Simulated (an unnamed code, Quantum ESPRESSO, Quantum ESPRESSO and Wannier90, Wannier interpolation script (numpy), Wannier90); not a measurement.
# GaBi: spin Hall conductivity from Wannier functions

How well does GaBi turn a charge current into a spin current?

Main program and level: Quantum ESPRESSO and Wannier90; PBE, plane waves, spinors with spin–orbit coupling; Wannier interpolation.

**1. Set-up**

The structure is cubic, space group F-43m (No. 216). Conventional cell: a = 6.365 Å, b = 6.365 Å, c = 6.365 Å, α = 90.00°, β = 90.00°, γ = 90.00°. Nearest to Ga lie 4 Bi at 2.76 Å. Nearest to Bi lie 4 Ga at 2.76 Å. Farther neighbours are not listed.

The cell is taken from the Materials Project. The cell comes from a database of computed structures and need not be a phase that has been made.

**2. SCF on spinors**

A spin Hall current needs spin–orbit coupling here, so the states are spinors from the start. The run fixes the density and the energy scale for the windows of the Wannier step.

scf.in reads:

```
&control
  calculation = 'scf', prefix = 'w', outdir = './tmp', pseudo_dir = './pseudo'
/
&system
  ibrav = 0, nat = 2, ntyp = 2
  ecutwfc = 82
  occupations = 'smearing', smearing = 'fd', degauss = 0.003675
  nbnd = 39
  noncolin = .true., lspinorb = .true.
/
&electrons
  conv_thr = 1e-09, mixing_beta = 0.4, mixing_mode = 'plain', electron_maxstep = 100
/
CELL_PARAMETERS angstrom
 0.00000000 3.18266425 3.18266425
 3.18266425 0.00000000 3.18266425
 3.18266425 3.18266425 0.00000000
ATOMIC_SPECIES
 Ga 1.0 Ga.upf
 Bi 1.0 Bi.upf
ATOMIC_POSITIONS crystal
 Ga 0.25000000 0.25000000 0.25000000
 Bi 0.00000000 0.00000000 0.00000000
K_POINTS automatic
 8 8 8 0 0 0
```

Run with:

```console
$ OMP_NUM_THREADS=1 mpirun -n 2 pw.x -nk 2 -in scf.in > scf.out
```

Output:

```text
[excerpt: banner, timings and solver notes left out]
Program PWSCF v.7.5 starts
     bravais-lattice index     =            0
     lattice parameter (alat)  =       8.5056  a.u.
     unit-cell volume          =     435.1100 (a.u.)^3
     number of atoms/cell      =            2
     number of atomic types    =            2
     number of electrons       =        28.00
     number of Kohn-Sham states=           39
     kinetic-energy cutoff     =      82.0000  Ry
     charge density cutoff     =     328.0000  Ry
     scf convergence threshold =      1.0E-09
     mixing beta               =       0.4000
     number of iterations used =            8  plain     mixing
     Exchange-correlation= PBE
                           (   1   4   3   4   0   0   0)
     Non magnetic calculation with spin-orbit
     celldm(1)=   8.505595  celldm(2)=   0.000000  celldm(3)=   0.000000
     celldm(4)=   0.000000  celldm(5)=   0.000000  celldm(6)=   0.000000
     crystal axes: (cart. coord. in units of alat)
               a(1) = (   0.000000   0.707107   0.707107 )
               a(2) = (   0.707107   0.000000   0.707107 )
               a(3) = (   0.707107   0.707107   0.000000 )
     reciprocal axes: (cart. coord. in units 2 pi/alat)
               b(1) = ( -0.707107  0.707107  0.707107 )
               b(2) = (  0.707107 -0.707107  0.707107 )
               b(3) = (  0.707107  0.707107 -0.707107 )
     PseudoPot. # 1 for Ga read from file:
     ./pseudo/Ga.upf
     Pseudo is Norm-conserving + core correction, Zval = 13.0
     Generated using ONCVPSP code by D. R. Hamann
     PseudoPot. # 2 for Bi read from file:
     ./pseudo/Bi.upf
     Pseudo is Norm-conserving + core correction, Zval = 15.0
     Generated using ONCVPSP code by D. R. Hamann
     atomic species   valence    mass     pseudopotential
     Ga               13.00     1.00000     Ga( 1.00)
     Bi               15.00     1.00000     Bi( 1.00)
     24 Sym. Ops. (no inversion) found
   Cartesian axes
     site n.     atom                  positions (alat units)
         1        Ga     tau(   1) = (   0.3535534   0.3535534   0.3535534  )
         2        Bi     tau(   2) = (   0.0000000   0.0000000   0.0000000  )
     number of k points=    29  Fermi-Dirac smearing, width (Ry)=  0.0037
                       cart. coord. in units 2pi/alat
        k(    1) = (   0.0000000   0.0000000   0.0000000), wk =   0.0019531
        k(    2) = (   0.0883883   0.0883883  -0.0883883), wk =   0.0156250
[... cut ...]
   -13.2078 -13.2068  -7.4257  -7.4063  -7.3869  -7.3797  -6.9869  -6.9522
    -6.9360  -6.9335  -6.9240  -6.9201  -2.5502  -2.5498   1.3606   1.6759
     4.1582   5.0716   5.4887   5.8865   9.7426  10.2301  11.2581  11.7494
    12.5392  12.7409  13.7734  14.2780  15.6200  16.0718  17.6519
          k = 0.0000-0.3536 0.5303 (  5457 PWs)   bands (ev):
   -16.1972 -16.1959 -16.1950 -16.1942 -13.2342 -13.2309 -13.2129 -13.2103
   -13.2083 -13.2067  -7.4253  -7.4055  -7.3869  -7.3801  -6.9864  -6.9499
    -6.9380  -6.9346  -6.9235  -6.9202  -2.6350  -2.6334   1.4706   1.8195
     4.0659   4.9938   5.7136   6.1500   9.8345  10.4071  11.6686  12.1447
    12.2906  12.5911  13.5408  14.0068  15.1618  15.5509  16.4291
          k =-0.7071 0.1768-0.0000 (  5452 PWs)   bands (ev):
   -16.1973 -16.1961 -16.1941 -16.1939 -13.2345 -13.2321 -13.2109 -13.2101
   -13.2068 -13.2063  -7.4238  -7.4080  -7.3870  -7.3809  -6.9843  -6.9578
    -6.9334  -6.9300  -6.9255  -6.9209  -2.4676  -2.4667   1.2539   1.4791
     4.4517   5.1347   5.5960   5.6158   9.4405   9.9183   9.9585  10.0907
    13.8674  14.2487  14.6790  14.8405  16.6626  17.6184  17.6680
          k =-0.7071 0.3536 0.0000 (  5440 PWs)   bands (ev):
   -16.1972 -16.1951 -16.1946 -16.1944 -13.2342 -13.2305 -13.2105 -13.2099
   -13.2081 -13.2077  -7.4278  -7.4072  -7.3854  -7.3786  -6.9900  -6.9506
    -6.9364  -6.9328  -6.9246  -6.9189  -2.4594  -2.4582   1.2632   1.6108
     4.0858   5.0683   5.2530   5.3600  10.5359  11.5107  11.6067  11.8516
    12.1993  12.4799  12.6261  12.6830  16.6009  17.6385  17.7732
     the Fermi energy is     8.0035 ev
!    total energy              =    -316.71694244 Ry
     estimated scf accuracy    <          1.3E-10 Ry
     smearing contrib. (-TS)   =      -0.00014695 Ry
     internal energy E=F+TS    =    -316.71679549 Ry
     The total energy is F=E-TS. E is the sum of the following terms:
     one-electron contribution =    -148.98824885 Ry
     hartree contribution      =      93.36412378 Ry
     xc contribution           =     -84.91520898 Ry
     ewald contribution        =    -176.17746144 Ry
     convergence has been achieved in   9 iterations
     XML data file, charge density, pseudopotentials, collected wavefunctions
     Called by init_run:
     Called by electrons:
     Called by c_bands:
     Called by *egterg:
     Called by h_psi:
                                        0.00s GPU  (     657 calls)
     General routines
     Parallel routines
=------------------------------------------------------------------------------=
   JOB DONE.
=------------------------------------------------------------------------------=
=------------------------------------------------------------------------------=
   JOB DONE.
=------------------------------------------------------------------------------=
```

It took 99 s on 2 MPI ranks of Arm Neoverse V2, shared host; 3.3 min of CPU time.

This step gave:

* Fermi energy: 8.004 eV

The run, held to time reversal, converged; its Fermi energy lies at 8.00 eV on this program's zero.

**3. Reference path**

A path that lies mostly off the mesh serves as the test of the interpolation.

bands.in reads:

```
&control
  calculation = 'bands', prefix = 'w', outdir = './tmp', pseudo_dir = './pseudo', verbosity = 'low'
/
&system
  ibrav = 0, nat = 2, ntyp = 2
  ecutwfc = 82
  occupations = 'smearing', smearing = 'fd', degauss = 0.003675
  nbnd = 39
  noncolin = .true., lspinorb = .true.
/
&electrons
  conv_thr = 1e-09, mixing_beta = 0.4, mixing_mode = 'plain', electron_maxstep = 100, diago_full_acc = .true.
/
CELL_PARAMETERS angstrom
 0.00000000 3.18266425 3.18266425
 3.18266425 0.00000000 3.18266425
 3.18266425 3.18266425 0.00000000
ATOMIC_SPECIES
 Ga 1.0 Ga.upf
 Bi 1.0 Bi.upf
ATOMIC_POSITIONS crystal
 Ga 0.25000000 0.25000000 0.25000000
 Bi 0.00000000 0.00000000 0.00000000
K_POINTS crystal_b
6
 0.00000000 0.00000000 0.00000000 10
 -0.50000000 -0.50000000 0.00000000 10
 -0.37500000 -0.37500000 0.25000000 10
 -0.37500000 -0.00000000 0.37500000 10
 0.00000000 0.00000000 0.00000000 10
 0.00000000 0.00000000 0.50000000 10
```

Run with:

```console
$ OMP_NUM_THREADS=1 mpirun -n 2 pw.x -nk 2 -in bands.in > bands.out
```

Output:

```text
[excerpt: banner, timings and solver notes left out]
[banner, memory and clock lines left out]
     bravais-lattice index     =            0
     lattice parameter (alat)  =       8.5056  a.u.
     unit-cell volume          =     435.1100 (a.u.)^3
     number of atoms/cell      =            2
     number of atomic types    =            2
     number of electrons       =        28.00
     number of Kohn-Sham states=           39
     kinetic-energy cutoff     =      82.0000  Ry
     charge density cutoff     =     328.0000  Ry
     Exchange-correlation= PBE
[...]
11.8633  11.8717  14.1034  14.1034  15.7885  15.7885  16.9277
          k = 0.3536 0.3536-0.3536 (  5444 PWs)   bands (ev):
   -16.1977 -16.1977 -16.1946 -16.1946 -13.2337 -13.2337 -13.2155 -13.2155
   -13.2053 -13.2053  -7.4051  -7.4051  -7.3931  -7.3931  -6.9609  -6.9609
    -6.9407  -6.9407  -6.9234  -6.9234  -2.9611  -2.9611   1.6466   1.6466
     6.1694   6.1694   7.4195   7.4195   7.7297   7.7297  11.5528  11.5528
    11.8624  11.8624  14.0773  14.0773  16.4142  16.4142  16.8323
     XML data file, pseudopotentials, collected wavefunctions
                                        0.00s GPU  (    1160 calls)
                                        0.00s GPU  (    1160 calls)
```

The job ended after 2.2 min (2 MPI ranks; 4.4 min of CPU time).

**4. States on the Wannier mesh**

This interface needs every point of a uniform mesh, without symmetry, and many empty states for the outer window.

nscf.in reads:

```
&control
  calculation = 'nscf', prefix = 'w', outdir = './tmp', pseudo_dir = './pseudo', verbosity = 'low'
/
&system
  ibrav = 0, nat = 2, ntyp = 2
  ecutwfc = 82
  occupations = 'smearing', smearing = 'fd', degauss = 0.003675
  nbnd = 46
  noncolin = .true., lspinorb = .true.
  nosym = .true., noinv = .true.
/
&electrons
  conv_thr = 1e-09, mixing_beta = 0.4, mixing_mode = 'plain', electron_maxstep = 100, diago_full_acc = .true.
/
CELL_PARAMETERS angstrom
 0.00000000 3.18266425 3.18266425
 3.18266425 0.00000000 3.18266425
 3.18266425 3.18266425 0.00000000
ATOMIC_SPECIES
 Ga 1.0 Ga.upf
 Bi 1.0 Bi.upf
ATOMIC_POSITIONS crystal
 Ga 0.25000000 0.25000000 0.25000000
 Bi 0.00000000 0.00000000 0.00000000
K_POINTS crystal
64
 0.0000000000 0.0000000000 0.0000000000 0.01562500
 0.0000000000 0.0000000000 0.2500000000 0.01562500
 0.0000000000 0.0000000000 0.5000000000 0.01562500
 ... (the rest of the uniform mesh)
```

Run with:

```console
$ OMP_NUM_THREADS=1 mpirun -n 2 pw.x -nk 2 -in nscf.in > nscf.out
```

Output:

```text
[excerpt: banner, timings and solver notes left out]
[banner, memory and clock lines left out]
     bravais-lattice index     =            0
     lattice parameter (alat)  =       8.5056  a.u.
     unit-cell volume          =     435.1100 (a.u.)^3
     number of atoms/cell      =            2
     number of atomic types    =            2
     number of electrons       =        28.00
     number of Kohn-Sham states=           46
     kinetic-energy cutoff     =      82.0000  Ry
     charge density cutoff     =     328.0000  Ry
[...]
-13.2103 -13.2093  -7.3995  -7.3995  -7.3970  -7.3901  -6.9579  -6.9579
    -6.9359  -6.9359  -6.9291  -6.9240  -3.6442  -3.6442   3.4439   3.4439
     6.5218   6.5218   7.8786   7.8866   8.1762   8.1762  11.2901  11.2901
    11.7238  11.7605  12.6250  12.6250  14.6304  14.6304  15.5503  15.5503
    15.5577  15.6657  17.0301  17.0301  20.5376  20.5376
     the Fermi energy is     7.9100 ev
     (compare with:     8.0035 eV, computed in scf)
     XML data file, pseudopotentials, collected wavefunctions
                                        0.00s GPU  (    1291 calls)
                                        0.00s GPU  (    1291 calls)
```

Elapsed: 3.3 min, on 2 MPI ranks.

**5. The interface to Wannier90**

Overlaps between neighbouring points give spreads and the position operator; the spin matrices serve the spin current.

pw2wan.in reads:

```
&inputpp
  outdir = './tmp', prefix = 'w', seedname = 'w'
  write_mmn = .true., write_amn = .true., write_spn = .true., spn_formatted = .true.
/
```

Run with:

```console
$ OMP_NUM_THREADS=1 mpirun -n 2 pw2wannier90.x -in pw2wan.in > pw2wannier90.out
```

Output:

```text
[excerpt: banner, timings and solver notes left out]
[banner, memory and clock lines left out]
     Reading nscf_save data
     ./tmp/w.save/
     IMPORTANT: XC functional enforced from input :
     Exchange-correlation= PBE
                           (   1   4   3   4   0   0   0)
     Any further DFT definition will be discarded
     Please, verify this is what you really want
     Reading collected, re-writing distributed wavefunctions
      Spin CASE ( non-collinear )
  Wannier mode is: standalone
  -----------------
  *** Reading nnkp
  -----------------
[...]
0.353553    0.353553    0.353553  1  1  1    1.000000
[... cut ...]
  *** Compute  A projections
  Number of local k points =       64
  AMN calculated
  ---------------
  *** Compute  M
  ---------------
  Number of local k points =       64
  MMN calculated
  ------------------
  *** Compute  Spin
  ------------------
  Number of local k points =       64
  SPIN calculated
  *** Orbital terms are not computed
  *** SHC terms are not computed
  ----------------
  *** Write bands
  ----------------
  *** Plot info is not printed
  *** Parity info is not printed
  ------------
  *** Stop pp
  ------------
     Internal routines:
     Internal routines:
```

Wall time 39 s (2 MPI ranks).

**6. Wannier90**

The subspace is chosen for smoothness across the zone with the frozen states kept; with no localisation steps the functions are the projections of the trial orbitals on that subspace.

w.win reads:

```
num_wann = 16
num_bands = 26
exclude_bands = 1-20
dis_win_max = 17.0
dis_froz_max = 10.77
dis_num_iter = 100
dis_conv_tol = 1e-7
dis_mix_ratio = 0.8
num_iter = 0
conv_tol = 1e-6
conv_window = 4
num_print_cycles = 50
guiding_centres = true
spinors = true
spn_formatted = true
write_u_matrices = true
begin projections
f=0.250000,0.250000,0.250000:s;p
f=0.000000,0.000000,0.000000:s;p
end projections
begin unit_cell_cart
ang
 0.00000000 3.18266425 3.18266425
 3.18266425 0.00000000 3.18266425
 3.18266425 3.18266425 0.00000000
end unit_cell_cart
begin atoms_frac
Ga 0.25000000 0.25000000 0.25000000
Bi 0.00000000 0.00000000 0.00000000
end atoms_frac
mp_grid = 4 4 4
begin kpoints
 0.0000000000 0.0000000000 0.0000000000
 0.0000000000 0.0000000000 0.2500000000
 0.0000000000 0.0000000000 0.5000000000
 ... (the rest of the uniform mesh)
end kpoints
```

Run with:

```console
$ OMP_NUM_THREADS=1 mpirun -n 2 wannier90.x w > wannier90.out
```

Output:

```text
[excerpt: banners, tables of k-points and intermediate centres left out]
                                    SYSTEM
                                    ------
                              Lattice Vectors (Ang)
                    a_1     0.000000   3.182664   3.182664
                    a_2     3.182664   0.000000   3.182664
                    a_3     3.182664   3.182664   0.000000
                   Unit Cell Volume:      64.47665  (Ang^3)
                        Reciprocal-Space Vectors (Ang^-1)
                    b_1    -0.987095   0.987095   0.987095
                    b_2     0.987095  -0.987095   0.987095
                    b_3     0.987095   0.987095  -0.987095
 *----------------------------------------------------------------------------*
 |   Site       Fractional Coordinate          Cartesian Coordinate (Ang)     |
 +----------------------------------------------------------------------------+
 | ga   1   0.25000   0.25000   0.25000   |    1.59133   1.59133   1.59133    |
 | bi   1   0.00000   0.00000   0.00000   |    0.00000   0.00000   0.00000    |
 *----------------------------------------------------------------------------*
                                ------------
                                K-POINT GRID
                                ------------
             Grid size =  4 x  4 x  4      Total points =   64
 *---------------------------------- MAIN ------------------------------------*
 |  Number of Wannier Functions               :                16             |
 |  Number of Objective Wannier Functions     :                16             |
 |  Number of input Bloch states              :                26             |
[... cut ...]
                   ------------------------------------------
 +---------------------------------------------------------------------+<-- DIS
 |  Iter     Omega_I(i-1)      Omega_I(i)      Delta (frac.)    Time   |<-- DIS
 +---------------------------------------------------------------------+<-- DIS
[... further iterations ...]
             <<<      Delta < 1.000E-07  over  3 iterations     >>>
             <<< Disentanglement convergence criteria satisfied >>>
        Final Omega_I    31.75656839 (Ang^2)
 +----------------------------------------------------------------------------+
 Writing checkpoint file w.chk... done
 *------------------------------- WANNIERISE ---------------------------------*
[... further iterations ...]
 | Iter  Delta Spread     RMS Gradient      Spread (Ang^2)  |<-- CONV
 +--------------------------------------------------------------------+<-- CONV
 Initial State
      0     0.479E+02     0.0000000000       47.8512395159  <-- CONV
 Final State
  WF centre and spread    1  (  1.591332,  1.591332,  1.591332 )     1.96191383
  WF centre and spread    2  (  1.591332,  1.591332,  1.591332 )     1.96191383
  WF centre and spread    3  (  1.591332,  1.591332,  1.591332 )     3.49351418
  WF centre and spread    4  (  1.591332,  1.591332,  1.591332 )     3.49351424
  WF centre and spread    5  (  1.591332,  1.591332,  1.591332 )     3.49297749
  WF centre and spread    6  (  1.591332,  1.591332,  1.591332 )     3.49297751
  WF centre and spread    7  (  1.591332,  1.591332,  1.591332 )     3.49297745
  WF centre and spread    8  (  1.591332,  1.591332,  1.591332 )     3.49297748
  WF centre and spread    9  ( -0.000000,  0.000000,  0.000000 )     1.64741842
  WF centre and spread   10  (  0.000000,  0.000000, -0.000000 )     1.64741842
  WF centre and spread   11  (  0.000000, -0.000000, -0.000000 )     3.28024402
  WF centre and spread   12  (  0.000000, -0.000000,  0.000000 )     3.28024400
  WF centre and spread   13  (  0.000000, -0.000000, -0.000000 )     3.27828716
  WF centre and spread   14  ( -0.000000, -0.000000,  0.000000 )     3.27828715
  WF centre and spread   15  (  0.000000, -0.000000, -0.000000 )     3.27828717
  WF centre and spread   16  (  0.000000, -0.000000, -0.000000 )     3.27828716
  Sum of centres and spreads ( 12.730657, 12.730657, 12.730657 )    47.85123952
         Spreads (Ang^2)       Omega I      =    31.756568388
        ================       Omega D      =     0.194845555
                               Omega OD     =    15.899825573
    Final Spread (Ang^2)       Omega Total  =    47.851239516
 Writing checkpoint file w.chk... done
 *---------------------------------------------------------------------------*
 |                               PLOTTING                                    |
 *---------------------------------------------------------------------------*
 All done: wannier90 exiting
```

Numbers from this step:

```
gauge-invariant spread : 31.76 Å²
diagonal spread        : 0.1948 Å²
off-diagonal spread    : 15.90 Å²
total spread           : 47.85 Å²
```

(Continued in part 2 of 2.)

[Logs and program files are shortened in this print: banners, set-up blocks, solver, clock and traceback lines can be left out without a mark of their own.]

[Logs are printed without paths, hosts, clocks, repeated set-up lines and the standing remarks that a program may print on its own settings, such as how far it seeks lower states.]

[Hosts, paths, dates, database ids (printed as entryN), source tags and the programs' standing remarks are cut or masked in the printed files.]

[Where a cell is said to come from a database of computed structures, the database is the Materials Project.]

[Lattice constants of own cells that a recipe calls measured were typed without a cited source.]
